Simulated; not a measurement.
## The false plateau in GW convergence: TiO2 (I4/m)

Aim: vary empty bands and screening cutoff apart and together in G0W0 on TiO2 (I4/m).

Program: an electronic-structure code. Level of theory: G0W0 on LDA, plane waves, PAW; PAW set soft_1. Results are calculated unless marked as measured.

## 1. Starting point

Symmetry: I4/m, No. 87, tetragonal system. Conventional cell: a = 8.702 Å, b = 8.702 Å, c = 3.775 Å, α = 90.00°, β = 90.00°, γ = 90.00°. Nearest to Ti lie 6 O at 1.80 to 2.26 Å. Nearest to O lie 4 Ti at 1.95 to 2.26 Å. O has 2 Ti at 1.80 to 1.81 Å nearest. Farther neighbours and most contacts between anions are not listed.

The cell and positions are those that the Materials Project relaxed with its own functionals (PBE, PBE+U or r2SCAN), kept fixed. This is not the form that TiO2 usually takes at ambient conditions.

## 2. 114 empty bands, screening to 50 eV

G0W0 replaces the xc potential by the self-energy, built once from these orbitals. Only a window of levels is corrected, while the sums run over the empty bands that the input names. This step takes PAW set soft_1 files.

input.yaml reads:

```yaml
crystal:
  lattice:
    - [-4.3507577183, 4.3507577183, 1.8875555959]
    - [4.3507577183, -4.3507577183, 1.8875555959]
    - [4.3507577183, 4.3507577183, -1.8875555959]
  atoms:
    - { symbol: Ti, position: [0.2922817, 0.00285525, 0.29513695] }
    - { symbol: Ti, position: [0.00285525, 0.7077183, 0.71057354] }
    - { symbol: Ti, position: [0.99714475, 0.2922817, 0.28942646] }
    - { symbol: Ti, position: [0.7077183, 0.99714475, 0.70486305] }
    - { symbol: O, position: [0.49886382, 0.15078472, 0.64964854] }
    - { symbol: O, position: [0.16166201, 0.8403974, 0.00205942] }
    - { symbol: O, position: [0.15078471, 0.50113618, 0.65192089] }
    - { symbol: O, position: [0.15960259, 0.16166201, 0.32126461] }
    - { symbol: O, position: [0.8403974, 0.83833799, 0.67873539] }
    - { symbol: O, position: [0.84921528, 0.49886382, 0.34807911] }
    - { symbol: O, position: [0.83833799, 0.15960259, 0.99794058] }
    - { symbol: O, position: [0.50113618, 0.84921529, 0.35035146] }
kpoints:
  mp_grid: { grid: [4, 4, 4] }
hamiltonian:
  xc: lda
  pseudopotentials: { kind: paw, paw: { folder: soft_1 }, xc_functional: pbe }
scf:
  occupations: { method: fixed }
gw:
  n_empty_bands: 114
  ecut_chi: 50
  qp_bands: [v4, c4]
  qp_kpoints: band_edges
  screening: { model: contour_deformation }
```

On the command line:

```sh
$ dft run input.yaml --threads 2 --pin off --max-ram 92160MiB --backend cuda --events-out ev --progress --plain --runs-dir out --devices 1 --max-vram 13GiB
```

Numbers of over 12 decimals in the logs are rounded to 6 here.

The program printed:

```text
GPUs: using 1 of 1 available (devices: 1).
Engine: dft, x86_64-unknown-linux-gnu
Pseudopotentials: kind: paw
Pseudopotential: Ti, paw, valence charge 12, recommended cutoff 420 eV (normal), soft_1/Ti.paw
Pseudopotential: O, paw, valence charge 6, recommended cutoff 420 eV (normal), soft_1/O.paw
Functional definition: SPW92
  exchange = slater_x
  correlation = pw_c
device memory: the entry about to start is reckoned to put 2.9 GiB on a device that reports 51.7 GiB free (of which the cap on the GPU budget leaves the run 13.0 GiB)
GPU FFT provider: cuFFT
GPU libraries: cuBLAS 13.8.2, cuFFT 12.4.0, cuSOLVER 12.3.4
Crystal: 12 atoms, lattice volume = 142.919 Å³
Basis set: ecut = 420 eV, 2795 PW (Γ)
Bands: 60, of which v1, the nominal top of the filled ones, is band 48 counted from 1 (47 counted from 0)
Symmetry: 8 space group operations
Space group: I4/m (ITA 87), of the structure as read, at distance tolerance 5.2e-5 Å
k-points: 14 of 64
Non-local potential: Ti, projectors of the file, l = 0: 3, l = 1: 2, l = 2: 3, l = 3: 1
Non-local potential: O, projectors of the file, l = 0: 2, l = 1: 2, l = 2: 1
PAW form: soft (Blöchl's): semilocal exchange-correlation on the pseudo side does not see the compensation charge
PAW frozen core: Ti, regenerated for the run's functional, and the local potential with it (the file was generated under x = pbe(κ = 0.804, μ = 0.219515), c = pbe(β = 0.066725))
PAW frozen core: O, regenerated for the run's functional, and the local potential with it (the file was generated under x = pbe(κ = 0.804, μ = 0.219515), c = pbe(β = 0.066725))
PAW one-centre angular grid: Ti, 590 points (default); XC on 64 Gauss nodes
PAW one-centre angular grid: O, 110 points (default); XC on 64 Gauss nodes
Initial density: superposition of atomic densities (chi_scale 0.1, normalization cell, long waves kept (reshape's long-wave potential 0.09 eV rms))
Initial wavefunctions: pseudopotential atomic-orbital guess
GPU buffer pool allocated for 91125 grid points (all kernels)
GPU transforms: local potential and band sums: pruned to the plane-wave sphere, on 45×45×45
Functional: x = slater, c = lda
SCF iter   1: F=—  HF=-14261.271789 eV  |F-HF|=—  |Δ(HF+E_count)|=         —  Δρ=5.03e-2  dr2=4.39e0  ethr=3.10e-3  ⟨swp⟩=3.2  Hψ=2533  notcnv=0  defer=114
preconditioner: auto → Resta (q_TF=auto, 2.553 Å⁻¹)  ε∞=7.6  [insulator: Δε(μ)=1.144 eV  Ē_g=9.644 eV  n_scr=44 (ndim 8)  ℏωp=24.8 eV  f_vac=0.049  ε∞_Penn≈7.6]
SCF iter   2: F=—  HF=-14260.657959 eV  |F-HF|=—  |Δ(HF+E_count)|=   6.14e-1  Δρ=2.97e-2  dr2=1.47e0  ethr=3.10e-3  ⟨swp⟩=2.7  Hψ=1386  notcnv=0  defer=117
SCF iter   3: F=—  HF=-14260.408634 eV  |F-HF|=—  |Δ(HF+E_count)|=   2.49e-1  Δρ=2.33e-2  dr2=9.65e-1  ethr=1.53e-3  ⟨swp⟩=2.0  Hψ=1222  notcnv=0  defer=100
SCF iter   4: F=—  HF=-14260.251636 eV  |F-HF|=—  |Δ(HF+E_count)|=   1.57e-1  Δρ=6.04e-3  dr2=8.17e-2  ethr=1.01e-3  ⟨swp⟩=2.2  Hψ=1137  notcnv=0  defer=134
SCF iter   5: F=—  HF=-14260.247741 eV  |F-HF|=—  |Δ(HF+E_count)|=   3.90e-3  Δρ=5.88e-3  dr2=5.91e-2  ethr=8.51e-5  ⟨swp⟩=2.0  Hψ=1228  notcnv=0  defer=127
SCF iter   6: F=—  HF=-14260.242239 eV  |F-HF|=—  |Δ(HF+E_count)|=   5.50e-3  Δρ=1.59e-3  dr2=6.04e-3  ethr=6.15e-5  ⟨swp⟩=2.0  Hψ=1130  notcnv=0  defer=136
SCF iter   7: F=—  HF=-14260.244179 eV  |F-HF|=—  |Δ(HF+E_count)|=   1.94e-3  Δρ=4.94e-4  dr2=4.54e-4  ethr=6.29e-6  ⟨swp⟩=2.0  Hψ=1101  notcnv=0  defer=136
SCF iter   8: F=—  HF=-14260.244525 eV  |F-HF|=—  |Δ(HF+E_count)|=   3.46e-4  Δρ=2.22e-4  dr2=8.83e-5  ethr=4.73e-7  ⟨swp⟩=2.0  Hψ=1150  notcnv=0  defer=81
SCF iter   9: F=—  HF=-14260.244539 eV  |F-HF|=—  |Δ(HF+E_count)|=   1.34e-5  Δρ=3.81e-5  dr2=2.10e-6  ethr=9.20e-8  ⟨swp⟩=2.0  Hψ=1159  notcnv=0  defer=78
SCF iter  10: F=—  HF=-14260.244539 eV  |F-HF|=—  |Δ(HF+E_count)|=   3.37e-7  Δρ=1.20e-5  dr2=1.92e-7  ethr=2.19e-9  ⟨swp⟩=2.0  Hψ=1378  notcnv=0  defer=78
[...]
k-point 2: bands = [... 44 lower, 5.1951, 5.4128, 5.4469, 5.6951, 8.5795, 8.8380, 9.0492, 9.6062, ... 8 higher]
  k-point 13: bands = [... 44 lower, 5.1375, 5.2127, 5.2127, 6.3729, 9.1695, 9.1695, 9.2207, 9.4164, ... 8 higher]
--- G₀W₀: contour deformation, 6 samples at zero and on the imaginary axis and 1 off it, 64 q-points, 114 empty bands' worth ---
  eigenvalues of the whole cell's RPA ε∞ on this k-mesh (on a slab, of 1 + 4πα/V) = 6.2807, 6.2807, 6.3068; static W/v taken at q = 0 is 0.158865
  bands read: the sum over 162 bands ends inside a degenerate multiplet in 2 slots, whose members it reads at an even weight; the widest, k=8: bands 162 to 163 (counted from 1) at 1/2 each
  gw.qp_kpoints: band_edges: 14 of 14 stored k-points solved, in 1 pass; an edge of the gap read off the rows below is read off those points alone
  `?` marks the rows in doubt; gw_qp.tsv's column doubts and the gw_qp event give each row's grounds
    ik  band        ε_KS         Σx   Σc(E_QP)       V_xc       Z   E_QP_lin       E_QP  E_QP is
     0    45      5.4350   -25.7513     4.8847   -21.0295  0.7268     5.5974     5.5979  root
     0    46      5.4350   -25.7513     4.8847   -21.0295  0.7268     5.5974     5.5979  root
     0    47      5.4396   -25.6655     4.8417   -20.9715  0.7314     5.5869     5.5873  root
     0    48      5.6661   -25.1664     4.8828   -20.3567  0.7188     5.7390     5.7392  root
     0    49      7.8988   -12.6245    -5.8110   -20.5081  0.7490    10.0659     9.9713  root
     0    50      9.3432   -14.1253    -6.1192   -22.3172  0.7248    11.5411    11.4159  root ?
     0    51      9.3432   -14.1253    -6.1192   -22.3172  0.7248    11.5411    11.4159  root ?
     0    52      9.4066   -14.1387    -6.5739   -22.8960  0.7211    11.7478    11.5900  root ?
     1    45      5.2082   -26.5046     4.9150   -21.8016  0.7335     5.4195     5.4203  root
     1    46      5.3909   -25.4531     4.7631   -20.8570  0.7277     5.5574     5.5579  root
     1    47      5.4611   -25.7189     4.8398   -21.0519  0.7274     5.6334     5.6339  root
     1    48      5.7369   -25.3430     4.8547   -20.5872  0.7196     5.8356     5.8359  root
     1    49      8.1397   -12.8597    -5.8499   -20.7832  0.7451    10.3118    10.2133  root
     1    50      9.1749   -13.7902    -6.3440   -22.2983  0.7281    11.4795    11.3390  root ?
     1    51      9.1974   -13.9207    -6.1742   -22.1847  0.7265    11.4134    11.2872  root ?
     1    52      9.4540   -13.9516    -6.4351   -22.5016  0.7208    11.7093    11.5689  root ?
     2    45      5.1951   -26.4598     4.8451   -21.8532  0.7331     5.4326     5.4336  root
     2    46      5.4128   -25.1362     4.6599   -20.6460  0.7230     5.5819     5.5824  root
     2    47      5.4469   -25.8290     4.8765   -21.1280  0.7270     5.6218     5.6224  root
     2    48      5.6951   -25.1584     4.7782   -20.4952  0.7175     5.8098     5.8101  root
[...]
2    50      8.8380   -13.4476    -6.4271   -22.0334  0.7298    11.1344    10.9967  root ?
     2    51      9.0492   -13.5090    -6.3028   -21.9668  0.7310    11.3384    11.2042  root ?
     2    52      9.6062   -13.6715    -6.9431   -22.7899  0.7148    11.9502    11.7815  root ?
[...]
3    49      9.0372   -14.1410    -5.8614   -22.0669  0.7298    11.2171    11.1017  root ?
     3    50      9.2494   -13.9473    -6.2806   -22.3717  0.7273    11.5293    11.3932  root ?
     3    51      9.3400   -14.0502    -6.2946   -22.4738  0.7256    11.6038    11.4689  root ?
     3    52      9.3712   -14.0070    -6.3501   -22.4859  0.7249    11.6364    11.4999  root ?
[...]
4    49      8.9834   -13.6120    -6.2474   -22.0102  0.7316    11.2654    11.1341  root ?
[...]
12    48      6.1241   -25.5070     4.6836   -20.9807  0.7240     6.2809     6.2813  root
[...]
12    52      9.5576   -13.6540    -6.9790   -22.8179  0.7148    11.9148    11.7425  root ?
    13    45      5.1375   -26.5439     4.6827   -22.1912  0.7356     5.4658     5.4676  root
    13    46      5.2127   -25.2073     5.0574   -20.2174  0.7208     5.2801     5.2803  root
    13    47      5.2127   -25.2073     5.0574   -20.2174  0.7208     5.2801     5.2803  root
    13    48      6.3729   -25.8163     4.7245   -21.2578  0.7261     6.5384     6.5388  root
    13    49      9.1695   -13.2723    -6.6483   -22.0760  0.7246    11.4713    11.3249  root ?
    13    50      9.1695   -13.2723    -6.6483   -22.0760  0.7246    11.4713    11.3249  root ?
    13    51      9.2207   -13.7300    -5.8804   -21.6540  0.7327    11.3764    11.2643  root ?
    13    52      9.4164   -13.6432    -7.0865   -22.9470  0.7150    11.8188    11.6338  root ?
[key lines of the parts left out:]
SCF converged after 11 iterations
Free energy (F): -14260.244539 eV
Fermi energy:    6.372895 eV
```

Elapsed: 16 s, on 1 × NVIDIA H100 80GB HBM3 (shared by 6 runs) with 2 threads of AMD EPYC 7R13 (Zen 3), shared host; peak memory 1.2 GiB.

The column dr2 measures how far the density is from self-consistency, as an energy; F and HF (Harris–Foulkes) agree once it is small.

This step gave:

* bands summed: 162
* RPA ε∞ on this mesh (eigenvalues): 6.281, 6.281, 6.307
* plane waves in the screening matrix: 111
* q-points in the mesh: 64
* G0W0 gap on the mesh: 3.432 eV
* k of the valence top: -0.5, -0.5, -0.5
* k of the conduction bottom: 0, 0, 0
* starting gap on the mesh: 1.526 eV
* Z at the valence top: 0.7261
* Z at the conduction bottom: 0.7490
* least direct G0W0 gap on the computed points: 4.232 eV

The gap on the mesh goes from 1.53 eV to 3.43 eV, a correction of +1.91 eV. Between the two edge states, bare exchange in place of the xc potential would open the gap by 12.44 eV, and correlation takes back 10.54 eV.

## 3. 596 empty bands, screening to 50 eV

Changes to input.yaml since step 2:

```diff
@@ -26,3 +26,3 @@
 gw:
-  n_empty_bands: 114
+  n_empty_bands: 596
   ecut_chi: 50
```

The program printed:

```text
GPUs: using 1 of 1 available (devices: 1).
[...]
GPU FFT provider: cuFFT
GPU libraries: cuBLAS 13.8.2, cuFFT 12.4.0, cuSOLVER 12.3.4
Crystal: 12 atoms, lattice volume = 142.919 Å³
Basis set: ecut = 420 eV, 2795 PW (Γ)
Bands: 60, of which v1, the nominal top of the filled ones, is band 48 counted from 1 (47 counted from 0)
Symmetry: 8 space group operations
[...]
k-points: 14 of 64
[...]
13    48      6.3729   -25.8163     4.5053   -21.2578  0.7271     6.3197     6.3197  root
    13    49      9.1695   -13.2723    -6.9449   -22.0760  0.7259    11.1210    11.0283  root
    13    50      9.1695   -13.2723    -6.9449   -22.0760  0.7259    11.1210    11.0283  root
    13    51      9.2207   -13.7300    -6.1812   -21.6540  0.7338    11.0359    10.9634  root
    13    52      9.4164   -13.6432    -7.3663   -22.9470  0.7165    11.4669    11.3540  root ?
[key lines of the parts left out:]
SCF converged after 11 iterations
Free energy (F): -14260.244539 eV
Fermi energy:    6.372895 eV
```

It took 85 s on 1 × NVIDIA H100 80GB HBM3 (shared by 6 runs) with 2 threads; peak memory 1.9 GiB; 2.4 min of CPU time.

Numbers from this step:

- bands summed: 644
- RPA ε∞ on this mesh (eigenvalues): 6.299, 6.299, 6.322
- plane waves in the screening matrix: 111
- G0W0 gap on the mesh: 3.335 eV
- k of the valence top: -0.5, -0.5, -0.5
- k of the conduction bottom: 0, 0, 0
- starting gap on the mesh: 1.526 eV
- least direct G0W0 gap on the computed points: 4.125 eV

Against the run with 4×4×4 mesh, 114 empty bands, screening to 50 eV, PAW set soft_1 files, the gap moves by −0.10 eV.

## 4. 324 empty bands, screening to 100 eV

Bands and screening cutoff are moved together, since each hides the error of the other.

Changes to input.yaml since step 3:

```diff
@@ -26,4 +26,4 @@
 gw:
-  n_empty_bands: 596
-  ecut_chi: 50
+  n_empty_bands: 324
+  ecut_chi: 100
   qp_bands: [v4, c4]
```

The program printed:

```text
GPUs: using 1 of 1 available (devices: 1).
[...]
GPU FFT provider: cuFFT
GPU libraries: cuBLAS 13.8.2, cuFFT 12.4.0, cuSOLVER 12.3.4
Crystal: 12 atoms, lattice volume = 142.919 Å³
Basis set: ecut = 420 eV, 2795 PW (Γ)
Bands: 60, of which v1, the nominal top of the filled ones, is band 48 counted from 1 (47 counted from 0)
Symmetry: 8 space group operations
[...]
k-points: 14 of 64
[...]
0    52      9.4066   -14.1387    -7.0200   -22.8960  0.7144    11.2245    11.1440  root
[...]
13    49      9.1695   -13.2723    -7.0895   -22.0760  0.7181    10.9611    10.8837  root
    13    50      9.1695   -13.2723    -7.0895   -22.0760  0.7181    10.9611    10.8837  root
    13    51      9.2207   -13.7300    -6.2989   -21.6540  0.7264    10.9080    10.8457  root
    13    52      9.4164   -13.6432    -7.5331   -22.9470  0.7087    11.2791    11.1872  root
[key lines of the parts left out:]
SCF converged after 11 iterations
Free energy (F): -14260.244539 eV
Fermi energy:    6.372895 eV
```

Elapsed: 33 s, on 1 × NVIDIA H100 80GB HBM3 (shared by 6 runs) with 2 threads; peak memory 1.6 GiB.

The G0W0 gap on the mesh is 3.220 eV.

## 5. 1686 empty bands, screening to 100 eV

Changes to input.yaml since step 4:

```diff
@@ -26,3 +26,3 @@
 gw:
-  n_empty_bands: 324
+  n_empty_bands: 1686
   ecut_chi: 100
```

The program printed:

```text
GPUs: using 1 of 1 available (devices: 1).
[...]
GPU FFT provider: cuFFT
GPU libraries: cuBLAS 13.8.2, cuFFT 12.4.0, cuSOLVER 12.3.4
Crystal: 12 atoms, lattice volume = 142.919 Å³
Basis set: ecut = 420 eV, 2795 PW (Γ)
Bands: 60, of which v1, the nominal top of the filled ones, is band 48 counted from 1 (47 counted from 0)
Symmetry: 8 space group operations
[...]
k-points: 14 of 64
[...]
0    52      9.4066   -14.1387    -7.2211   -22.8960  0.7143    11.0025    10.9428  root
[...]
13    49      9.1695   -13.2723    -7.2891   -22.0760  0.7181    10.7418    10.6841  root
    13    50      9.1695   -13.2723    -7.2891   -22.0760  0.7181    10.7418    10.6841  root
    13    51      9.2207   -13.7300    -6.4953   -21.6540  0.7263    10.6954    10.6494  root
    13    52      9.4164   -13.6432    -7.7354   -22.9470  0.7085    11.0534    10.9848  root
[key lines of the parts left out:]
SCF converged after 11 iterations
Free energy (F): -14260.244539 eV
Fermi energy:    6.372895 eV
```

It took 4.5 min on 1 × NVIDIA H100 80GB HBM3 (shared by 6 runs) with 2 threads; peak memory 4.6 GiB.

The G0W0 gap on the mesh is 3.184 eV.

## 6. 114 empty bands, screening to 150 eV

Changes to input.yaml since step 5:

```diff
@@ -26,4 +26,4 @@
 gw:
-  n_empty_bands: 1686
-  ecut_chi: 100
+  n_empty_bands: 114
+  ecut_chi: 150
   qp_bands: [v4, c4]
```

The program printed:

```text
GPUs: using 1 of 1 available (devices: 1).
[...]
GPU FFT provider: cuFFT
GPU libraries: cuBLAS 13.8.2, cuFFT 12.4.0, cuSOLVER 12.3.4
Crystal: 12 atoms, lattice volume = 142.919 Å³
Basis set: ecut = 420 eV, 2795 PW (Γ)
Bands: 60, of which v1, the nominal top of the filled ones, is band 48 counted from 1 (47 counted from 0)
Symmetry: 8 space group operations
[...]
k-points: 14 of 64
[...]
13    48      6.3729   -25.8163     4.8435   -21.2578  0.7124     6.6565     6.6578  root
    13    49      9.1695   -13.2723    -6.6925   -22.0760  0.7147    11.4211    11.2807  root ?
    13    50      9.1695   -13.2723    -6.6925   -22.0760  0.7147    11.4211    11.2807  root ?
    13    51      9.2207   -13.7300    -5.8999   -21.6540  0.7233    11.3577    11.2447  root ?
    13    52      9.4164   -13.6432    -7.1423   -22.9470  0.7048    11.7459    11.5779  root ?
[key lines of the parts left out:]
SCF converged after 11 iterations
Free energy (F): -14260.244539 eV
Fermi energy:    6.372895 eV
```

Run time: 28 s. Hardware: 1 × NVIDIA H100 80GB HBM3 (shared by 6 runs) with 2 threads; peak memory 1.8 GiB; 41 s of CPU time.

The G0W0 gap on the mesh is 3.310 eV.

[end of part 1 of 2]

[Paths, hosts, dates, memory and timing lines, banners, echoed tables and standing remarks are left out of the program output.]

[Logs are printed without paths, hosts, clocks, repeated set-up lines and the standing remarks that a program may print on its own settings, such as how far it seeks lower states.]

[Runs of the session that timed out or met a known fault of the program may be left out.]

[Cells called generated may have been cut or substituted from an entry of the Crystallography Open Database or the Materials Project.]

[Hosts, paths, dates, database ids (printed as entryN), source tags and the programs' standing remarks are cut or masked in the printed files.]
